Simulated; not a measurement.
# Band gap of WSe2 (layers cut from the bulk crystal) from density functionals to GW

Wanted: a ladder of band gaps for WSe2 (layers cut from the bulk crystal), cheapest first.

Program: an electronic-structure code. Level of theory: density functionals, hybrids and G0W0, plane waves, PAW. Results are calculated unless marked as measured.

## (1) Set-up

The cell holds 3 atoms: 2 Se and 1 W. Its edges and angles: a = 3.240 Å, b = 3.240 Å, c = 29.900 Å, α = 90.0°, β = 90.0°, γ = 120.0°. It derives from WSe2. Vacuum lies along c.

The structure was relaxed with PBEsol-D3(BJ). At the settings of the band run the largest force is still 0.07 eV/Å. The runs that relaxed it are not among those shown. Spin-orbit coupling is left out unless a step names it. The Coulomb interaction is cut off across the vacuum.

## (2) PBEsol on the 6×6×1 mesh

Levels along a band path, at the cheap level, show where the edges lie and whether the meshes to come will hold them.

This step: DFT, PBEsol, plane waves, PAW; PAW set soft_1.

input.yaml

```yaml
crystal:
  lattice:
    - [3.2404767544, 0.0, 0.0]
    - [-1.6202383772, 2.8063351897, 0.0]
    - [0.0, 0.0, 29.9]
  atoms:
    - { symbol: Se, position: [0.3333333333, 0.6666666667, 0.4437964158] }
    - { symbol: W, position: [0.6666666667, 0.3333333333, 0.5] }
    - { symbol: Se, position: [0.3333333333, 0.6666666667, 0.5562035842] }
  periodic: [true, true, false]
kpoints:
  mp_grid: { grid: [6, 6, 1] }
  band_path:
    path:
      - [0, 0, 0]
      - [0.5, 0, 0]
      - [0.3333333333333, 0.3333333333333, 0]
      - [0, 0, 0]
    npoints: 10
hamiltonian:
  xc: pbesol
  pseudopotentials: { kind: paw, paw: { folder: soft_1 }, xc_functional: pbe }
scf:
  occupations: { method: fermi_dirac, width: 0.02 }
  n_extra_bands: 5
output:
  eigenvalues: true
  forces: true
  stress: true
  write_density: true
  write_potential: true
  elf: true
  volumetric_format: npy
```

On the command line:

```console
> dft run input.yaml --threads 2 --pin off --max-ram 92160MiB --backend cuda --events-out ev --progress --plain --runs-dir out --devices 1 --max-vram 13GiB
```

Numbers of over 12 decimals in the logs are rounded to 6 here.

The program printed:

```text
scf.n_extra_bands = 5 over 23 filled bands (N_el = 46.0): the run solves 28 bands
GPUs: using 1 of 1 available (devices: 1).
Engine: dft, x86_64-unknown-linux-gnu
Pseudopotentials: kind: paw
Pseudopotential: Se, paw, valence charge 16, recommended cutoff 420 eV (normal), soft_1/Se.paw
Pseudopotential: W, paw, valence charge 14, recommended cutoff 420 eV (normal), soft_1/W.paw
Functional definition: PBEsol
  exchange = pbesol_x
  correlation = pbesol_c
device memory: the entry about to start is reckoned to put 2.8 GiB on a device that reports 37.4 GiB free (of which the cap on the GPU budget leaves the run 13.0 GiB)
GPU FFT provider: cuFFT
GPU libraries: cuBLAS 13.8.2, cuFFT 12.4.0, cuSOLVER 12.3.4
Crystal: 3 atoms, lattice volume = 271.907 Å³
Basis set: ecut = 420 eV, 5415 PW (Γ), exchange–correlation on 48×48×400 points (8 copies of the dense FFT grid, shifted against one another)
Bands: 28, of which v1, the nominal top of the filled ones, is band 23 counted from 1 (22 counted from 0)
Symmetry: 12 space group operations
Space group: P-6m2 (ITA 187), of the structure as read, at distance tolerance 6.5e-5 Å
k-points: 7 of 36 (time reversal used)
Non-local potential: Se, projectors of the file, l = 0: 2, l = 1: 2, l = 2: 3, l = 3: 1
Non-local potential: W, projectors of the file, l = 0: 3, l = 1: 2, l = 2: 2, l = 3: 1
PAW form: soft (Blöchl's): semilocal exchange-correlation on the pseudo side does not see the compensation charge
PAW frozen core: Se, regenerated for the run's functional, and the local potential with it (the file was generated under x = pbe(κ = 0.804, μ = 0.219515), c = pbe(β = 0.066725))
PAW frozen core: W, regenerated for the run's functional, and the local potential with it (the file was generated under x = pbe(κ = 0.804, μ = 0.219515), c = pbe(β = 0.066725))
PAW one-centre angular grid: Se, 590 points (default); XC on 64 Gauss nodes
PAW one-centre angular grid: W, 590 points (default); XC on 64 Gauss nodes
Initial density: superposition of atomic densities (neutral atoms: chi_scale 0, normalization atom)
Initial wavefunctions: pseudopotential atomic-orbital guess
GPU buffer pool allocated for 115200 grid points (all kernels)
GPU transforms: local potential and band sums: pruned to the plane-wave sphere, on 24×24×200
Functional: x = pbesol(κ = 0.804, μ = 0.123457), c = pbesol(β = 0.046)
iter 1 solved again at ethr=2.98e-3 eV; its pass at ethr=3.10e-3 eV (dr2=1.37e0 eV) is discarded
SCF iter   1: F=—  HF=-21108.131102 eV  |F-HF|=—  |Δ(HF+E_count)|=         —  Δρ=1.60e-2  dr2=1.35e0  ethr=2.98e-3  ⟨swp⟩=1.7  Hψ=1717  notcnv=0
preconditioner: auto → Resta (q_TF=auto, 2.029 Å⁻¹)  ε∞=2.1  [insulator: Δε(μ)=1.711 eV  Ē_g=9.213 eV  σ=0.020 eV  W_gap=1.00  n_scr=18 (ndim 8)  ℏωp=9.6 eV  f_vac=0.757  D(μ)=0.00/eV (n_scr^D=0)  ε∞_Penn≈2.1  vacuum switching on, ρ_ref=6.2e-3 e/Å³]
SCF iter   2: F=—  HF=-21107.814931 eV  |F-HF|=—  |Δ(HF+E_count)|=   3.16e-1  Δρ=9.62e-3  dr2=3.12e-1  ethr=2.94e-3  ⟨swp⟩=3.4  Hψ=456  notcnv=0  defer=3
SCF iter   3: F=—  HF=-21107.792559 eV  |F-HF|=—  |Δ(HF+E_count)|=   2.24e-2  Δρ=5.70e-3  dr2=3.02e-1  ethr=6.78e-4  ⟨swp⟩=4.0  Hψ=419  notcnv=0  defer=7
SCF iter   4: F=—  HF=-21107.746747 eV  |F-HF|=—  |Δ(HF+E_count)|=   4.58e-2  Δρ=1.71e-3  dr2=5.42e-3  ethr=6.56e-4  ⟨swp⟩=2.4  Hψ=287  notcnv=0  defer=7
SCF iter   5: F=—  HF=-21107.747936 eV  |F-HF|=—  |Δ(HF+E_count)|=   1.19e-3  Δρ=3.71e-4  dr2=5.44e-4  ethr=1.18e-5  ⟨swp⟩=3.1  Hψ=444  notcnv=0  defer=7
SCF iter   6: F=—  HF=-21107.747927 eV  |F-HF|=—  |Δ(HF+E_count)|=   9.81e-6  Δρ=1.22e-4  dr2=7.98e-5  ethr=1.18e-6  ⟨swp⟩=3.1  Hψ=423  notcnv=0  defer=7
SCF iter   7: F=—  HF=-21107.748081 eV  |F-HF|=—  |Δ(HF+E_count)|=   1.54e-4  Δρ=4.33e-5  dr2=1.31e-5  ethr=1.74e-7  ⟨swp⟩=3.0  Hψ=381  notcnv=0  defer=7
SCF iter   8: F=—  HF=-21107.748081 eV  |F-HF|=—  |Δ(HF+E_count)|=   4.53e-8  Δρ=1.71e-5  dr2=1.73e-6  ethr=2.86e-8  ⟨swp⟩=2.6  Hψ=272  notcnv=0  defer=7
SCF iter   9: F=-21107.748081 eV  HF=-21107.748081 eV  |F-HF|=3.71e-8  |Δ(HF+E_count)|=   6.71e-8  Δρ=2.04e-6  dr2=1.11e-8  ethr=2.17e-10  ⟨swp⟩=24.7  Hψ=2425  notcnv=0
SCF 1 converged in 9 iterations: F = -21107.748081 eV  dr2 = 1.11e-8
[...]
device memory: the entry about to start is reckoned to put 2.4 GiB on a device that reports 37.7 GiB free (of which the cap on the GPU budget leaves the run 13.0 GiB)
NSCF: frozen V_eff on 31 k-points, pencils in batches of 32, up to order 124
WARN: The input density's exchange-correlation potential varies sharply where the density is thin. Do not read a vacuum level from v_tot or v_xc, or from such a field of the output density. On a cell that repeats whose density bears no net charge and no dipole along the vacuum's axis use v_es (v_loc + v_h of the components); under efield.dipole_correction with no amplitude use v_es + v_field, which holds any external [...]
SCF converged after 9 iterations
Free energy (F): -21107.748081 eV
Harris-Foulkes:  -21107.748081 eV  (|F-HF|=3.71e-8)
Internal energy: -21107.748081 eV  (E = F + TS)
E sigma→0 (E₀):  -21107.748081 eV
Fermi energy:    -4.291881 eV
--- Per-component energies (eV) ---
  E_band       = -1658.343492
  E_kinetic    = 646.483630
  E_local      = -127071.489728  (includes V_loc(G=0)·N_el)
  E_nonlocal   = -727.984883
  E_hartree    = 63225.242643
  E_xc         = -436.337362
  E_vxc        = -413.483709  (∫ρ·V_xc dr)
  E_paw        = -12623.632733  (= ΣΔE_a)
  E_vpaw       = -542.334028  (= ΣTr[D̂ρ^β])
  E_aug_tail   = -0.000590  (compensation charges beyond the density's cutoff)
  E_ewald      = 55877.732181
  E_core_change = 2.238761  (= ΣΔE_core)
  E_smearing   = -0.000000  (= −TS)
  E_closure    = -0.000000  (closes the sum)
  Σ components = -21107.748081   (vs F -21107.748081, Δ=0.00e0)
--- Forces (eV/Å), atoms counted from 1 ---
  atom   1  Se    -0.00000000     0.00000000    -0.06764871
  atom   2  W      0.00000000    -0.00000000     0.00000000
  atom   3  Se    -0.00000000     0.00000000     0.06764871
  max |Σ_I F_I| component: 1.09e-16 eV/Å
--- 2D stress c σ (N/m, compression-positive) ---
        1.592210       0.000000       0.000000
       -0.000000       1.592210       0.000000
        0.000000       0.000000       0.000000
  P = ½ c Tr σ = 1.5922 N/m
--- Band table (eV; the first three rows and the last of 7) ---
  k-point 0: bands = [... 19 lower, -7.3971, -6.2092, -6.2092, -5.6264, -1.9589 (-1.9589°), -1.9589 (-1.9589°), -1.7866, -1.7866, ... 1 higher]
  k-point 1: bands = [... 19 lower, -6.9818, -6.8400, -6.4241, -5.7788, -2.9773, -2.4422, -2.2638, -1.3539, ... 1 higher]
  k-point 2: bands = [... 19 lower, -7.7371, -7.1636, -6.4394, -6.1806, -2.9492, -2.6482, -1.7654, -0.6894, ... 1 higher]
  k-point 6: bands = [... 19 lower, -8.8725, -8.5351, -7.5538, -5.1048, -3.2917, -2.3554, -1.4219, 0.1559, ... 1 higher]
  ° read free of the cell's end (the report's vacuum.weakly_bound_levels)
```

It took 6 s on 1 × NVIDIA H100 80GB HBM3 (shared by 6 runs) with 2 threads of AMD EPYC 7R13 (Zen 3), shared host; peak memory 1 GiB.

The column dr2 measures how far the density is from self-consistency, as an energy; F and HF (Harris–Foulkes) agree once it is small.

This step gave:

```yaml
filled_bands: 23
gap: 1.648 eV
valence_top_at: K
conduction_bottom_at: k = (0.167, 0.167, 0.000)
least_direct_gap: 1.813 eV
cell_height: 29.9 Å
thickness_between_outer_atoms: 3.361 Å
ionisation_potential_top_face: 5.105 eV
electron_affinity_top_face: 3.457 eV
```

The gap is indirect, with the least direct gap 0.17 eV higher.

## (3) PBEsol+SOC on the 6×6×1 mesh

Spin-orbit coupling can split or shift the edges; a non-collinear run measures by how much.

This step: DFT, PBEsol with spin-orbit coupling, plane waves, PAW; PAW set soft_1.

input.yaml

```yaml
crystal:
  lattice:
    - [3.2404767544, 0.0, 0.0]
    - [-1.6202383772, 2.8063351897, 0.0]
    - [0.0, 0.0, 29.9]
  atoms:
    - { symbol: Se, position: [0.3333333333, 0.6666666667, 0.4437964158] }
    - { symbol: W, position: [0.6666666667, 0.3333333333, 0.5] }
    - { symbol: Se, position: [0.3333333333, 0.6666666667, 0.5562035842] }
  periodic: [true, true, false]
kpoints:
  mp_grid: { grid: [6, 6, 1] }
  band_path:
    path:
      - [0.0, 0.0, 0.0]
      - [0.5, 0.0, 0.0]
      - [0.3333333333, 0.3333333333, 0.0]
      - [0.1666666667, 0.1666666667, 0.0]
    npoints: 1
hamiltonian:
  xc: pbesol
  pseudopotentials: { kind: paw_fr, paw: { folder: soft_1 }, xc_functional: pbe }
scf:
  occupations: { method: fixed }
  n_extra_bands: 10
magnetization:
  noncollinear: true
  spin_orbit: true
output:
  eigenvalues: true
  forces: true
  stress: true
```

The program printed:

```text
[...]
GPUs: using 1 of 1 available (devices: 1).
[...]
non-collinear run that drives no moment, with spin-orbit: no starting moment large enough to seed its density (crystal.atoms[].spin), no starting occupations that ask for one, no magnetisation constraint and no magnetic field, so the semilocal B_xc is pinned to zero
[...]
GPU FFT provider: cuFFT
GPU libraries: cuBLAS 13.8.2, cuFFT 12.4.0, cuSOLVER 12.3.4
Crystal: 3 atoms, lattice volume = 271.907 Å³
Basis set: ecut = 420 eV, 5415 PW (Γ), exchange–correlation on 48×48×400 points (8 copies of the dense FFT grid, shifted against one another)
Bands: 56, of which v1, the nominal top of the filled ones, is band 46 counted from 1 (45 counted from 0)
Symmetry: 12 space group operations + 12 with time reversal
[...]
k-points: 7 of 36 (time reversal used)
[...]
atom   1  Se    -0.00000000     0.00000000    -0.07817884
  atom   2  W      0.00000000    -0.00000000     0.00000000
  atom   3  Se    -0.00000000     0.00000000     0.07817884
  max |Σ_I F_I| component: 1.10e-16 eV/Å
--- 2D stress c σ (N/m, compression-positive) ---
        1.575893       0.000000       0.000000
        0.000000       1.575893       0.000000
        0.000000       0.000000       0.000000
  P = ½ c Tr σ = 1.5759 N/m
--- Band table (eV; the first three rows and the last of 7) ---
  k-point 0: bands = [... 42 lower, -6.0205, -6.0205, -5.5174, -5.5174, -2.1318, -2.1318, -1.8602 (-1.8602°), -1.8602 (-1.8602°), ... 6 higher]
  k-point 1: bands = [... 42 lower, -6.4004, -6.4004, -5.7181, -5.7181, -2.9788, -2.9788, -2.4270, -2.4270, ... 6 higher]
  k-point 2: bands = [... 42 lower, -6.4839, -6.4839, -6.0899, -6.0899, -2.9950, -2.9950, -2.6020, -2.6020, ... 6 higher]
  k-point 6: bands = [... 42 lower, -7.6023, -7.5248, -5.3100, -4.8681, -3.3487, -3.2925, -2.3170, -2.3140, ... 6 higher]
  ° read free of the cell's end (the report's vacuum.weakly_bound_levels)
[key lines of the parts left out:]
SCF converged after 9 iterations
Magnetization: |M| = 0.0000 μB,  M = (+0.0000, +0.0000, +0.0000) μB
Free energy (F): -21132.193022 eV
Fermi energy:    -4.868096 eV
```

Run time: 7.6 s. Hardware: 1 × NVIDIA H100 80GB HBM3 (shared by 6 runs) with 2 threads; peak memory 1.1 GiB; 7.3 s of CPU time.

Numbers from this step:

* gap: 1.326 eV
* valence top at: K
* conduction bottom at: k = (0.167, 0.167, 0.000)
* least direct gap: 1.519 eV
* cell height: 29.9 Å
* thickness between outer atoms: 3.361 Å
* ionisation potential (top face): 4.868 eV
* electron affinity (top face): 3.542 eV

The gap stands −0.32 eV against PBEsol.

## (4) HSE06 on the 6×6×1 mesh

The screened hybrid is the usual rung above semilocal functionals: a quarter of exact exchange, cut off beyond a few ångström.

This step: DFT, HSE06, plane waves, PAW; PAW set soft_1.

input.yaml, the sections that differ from step 3:

```yaml
hamiltonian:
  xc: hse06
  pseudopotentials: { kind: paw, paw: { folder: soft_1 } }
scf:
  occupations: { method: fixed }
  n_extra_bands: 5
output:
  eigenvalues: true
# crystal, kpoints: as in step 3
# magnetization: removed
```

The program printed:

```text
[...]
GPUs: using 1 of 1 available (devices: 1).
[...]
davidson cushion auto → on  (no smearing: the cushion is to keep the highest requested band from converging to the state above it; pin scf.eigensolver.cushion to override)
[...]
GPU FFT provider: cuFFT
GPU libraries: cuBLAS 13.8.2, cuFFT 12.4.0, cuSOLVER 12.3.4
Crystal: 3 atoms, lattice volume = 271.907 Å³
Basis set: ecut = 420 eV, 5415 PW (Γ)
[...]
k-point 0: bands = [... 19 lower, -8.0794, -6.6887, -6.6887, -6.0045, -1.6059, -1.6059, -1.4434, -1.4434, ... 1 higher]
  k-point 1: bands = [... 19 lower, -7.6164, -7.3971, -7.0016, -6.1965, -2.7054, -2.0767, -1.9704, -0.9267, ... 1 higher]
  k-point 2: bands = [... 19 lower, -8.4156, -7.8243, -6.9434, -6.7365, -2.6728, -2.3608, -1.3444, -0.1809, ... 1 higher]
  k-point 6: bands = [... 19 lower, -9.7197, -9.3177, -8.2716, -5.4226, -3.1002, -1.9772, -0.9926, 0.7993, ... 1 higher]
  the weakly bound empty levels are not read free of the cell's end (exact_exchange)
[key lines of the parts left out:]
Free energy (F): -21329.657641 eV
Fermi energy:    -5.422564 eV
```

It took 22 s on 1 × NVIDIA H100 80GB HBM3 (shared by 6 runs) with 2 threads; peak memory 1.4 GiB.

Numbers from this step:

| Item | Value |
| --- | --- |
| gap | 2.187 eV |
| valence top at | K |
| conduction bottom at | k = (0.167, 0.167, 0.000) |
| least direct gap | 2.322 eV |
| ionisation potential (top face) | 5.423 eV |
| electron affinity (top face) | 3.236 eV |

The gap stands +0.54 eV against PBEsol.

## (5) G0W0@PBEsol, 6×6×1 mesh, 361 empty bands, screening to 70 eV, PAW set soft_1 files

G0W0 replaces the xc potential by the self-energy, built once from these orbitals. Only a window of levels is corrected, while the sums run over the empty bands that the input names. This step takes PAW set soft_1 files.

This step: G0W0 on PBEsol, plane waves, PAW; PAW set soft_1.

input.yaml

```yaml
crystal:
  lattice:
    - [3.2404767544, 0.0, 0.0]
    - [-1.6202383772, 2.8063351897, 0.0]
    - [0.0, 0.0, 29.9]
  atoms:
    - { symbol: Se, position: [0.3333333333, 0.6666666667, 0.4437964158] }
    - { symbol: W, position: [0.6666666667, 0.3333333333, 0.5] }
    - { symbol: Se, position: [0.3333333333, 0.6666666667, 0.5562035842] }
  periodic: [true, true, false]
kpoints:
  mp_grid: { grid: [6, 6, 1] }
hamiltonian:
  xc: pbesol
  pseudopotentials: { kind: paw, paw: { folder: soft_1 }, xc_functional: pbe }
scf:
  occupations: { method: fixed }
  convergence: { dr2_threshold: 1.0e-10 }
gw:
  n_empty_bands: 361
  ecut_chi: 70.0
  qp_bands: [v2, c2]
  qp_kpoints: band_edges
  screening: { model: contour_deformation }
```

The program printed:

```text
GPUs: using 1 of 1 available (devices: 1).
[...]
GPU FFT provider: cuFFT
GPU libraries: cuBLAS 13.8.2, cuFFT 12.4.0, cuSOLVER 12.3.4
Crystal: 3 atoms, lattice volume = 271.907 Å³
Basis set: ecut = 420 eV, 5415 PW (Γ)
Bands: 28, of which v1, the nominal top of the filled ones, is band 23 counted from 1 (22 counted from 0)
[... 1 set-up line as in the run before ...]
[...]
k-points: 7 of 36 (time reversal used)
[...]
1    25     -2.4419   -13.6835    -3.8514   -18.2593  0.7462    -1.7014    -1.7174  root
[...]
6    22     -7.5534   -19.5211     2.4514   -16.7542  0.7110    -7.8729    -7.8689  root
     6    23     -5.1044   -18.4766     0.5118   -17.9051  0.7367    -5.1642    -5.1641  root
     6    24     -3.2913   -15.5878    -3.6661   -19.9656  0.7331    -2.5654    -2.5796  root
     6    25     -2.3551   -12.5017    -3.9384   -17.0946  0.7428    -1.6872    -1.7007  root
[key lines of the parts left out:]
SCF converged after 11 iterations
Free energy (F): -21107.748075 eV
Fermi energy:    -5.104427 eV
```

Wall time 20 s (1 × NVIDIA H100 80GB HBM3 (shared by 6 runs) with 2 threads); peak memory 1.6 GiB.

This step gave:

| Item | Value |
| --- | --- |
| bands summed | 384 |
| plane waves in the screening matrix | 353 |
| G0W0 gap on the mesh | 2.283 eV |
| k of the valence top | 0.3333, 0.3333, 0 |
| k of the conduction bottom | 0.1667, 0.1667, 0 |
| starting gap on the mesh | 1.648 eV |
| least direct G0W0 gap on the computed points | 2.585 eV |

The gap on the mesh goes from 1.65 eV to 2.28 eV, a correction of +0.64 eV. Between the two edge states, bare exchange in place of the xc potential would open the gap by 4.52 eV, and correlation takes back 3.89 eV.

## (6) All levels together

Times are wall times on 1 × NVIDIA H100 80GB HBM3 (shared by 6 runs) with 2 threads of AMD EPYC 7R13 (Zen 3), shared host, good to a factor of about two. G0W0 rows are gaps on the mesh, lowered by the amount that the mesh misses the start's edges, a rough step that assumes the same correction there, and left as they are where G0W0 moved an edge. Each GW time includes its own self-consistent start, and the row with a band path holds that path's cost.

```
      level   mesh  empty bands, cutoff  gap (eV)  least direct gap (eV)   time
     PBEsol  6×6×1                    -      1.65                   1.81    6 s
 PBEsol+SOC  6×6×1                    -      1.33                   1.52  7.6 s
      HSE06  6×6×1                    -      2.19                   2.32   22 s
G0W0@PBEsol  6×6×1           361, 70 eV      2.28                      -   20 s
```

## (7) Results

| Item | Value |
| --- | --- |
| PBEsol | 1.65 eV |
| PBEsol+SOC | 1.33 eV |
| HSE06 | 2.19 eV |
| G0W0@PBEsol | 2.28 eV (384 bands) |
| how G0W0 is read | gap on the mesh, lowered by the amount that the mesh misses the start's edges, a rough step that assumes the same correction there |
| known limits | not at the basis limit; coarse mesh for a sheet; no spin-orbit coupling |

**Reading.** The lowest rung within 0.25 eV of G0W0@PBEsol is HSE06 (2.19 eV). Of the functionals, HSE06 lies nearest G0W0@PBEsol (−0.10 eV). Spin-orbit coupling changes the PBEsol gap by −0.32 eV; only rows marked SOC hold it. Bands and cutoff are finite, so the gap is not at the basis limit. The miss can reach some tenths of an eV and take either sign; the mesh is an error of its own. The mesh in the plane is coarse for a sheet; gap and any exciton binding can still move on denser ones.

[Paths, hosts, dates, memory and timing lines, banners, echoed tables and standing remarks are left out of the program output.]

[Logs are printed without paths, hosts, clocks, repeated set-up lines and the standing remarks that a program may print on its own settings, such as how far it seeks lower states.]

[Runs of the session that timed out or met a known fault of the program may be left out.]

[Cells called generated may have been cut or substituted from an entry of the Crystallography Open Database or the Materials Project.]

[Hosts, paths, dates, database ids (printed as entryN), source tags and the programs' standing remarks are cut or masked in the printed files.]
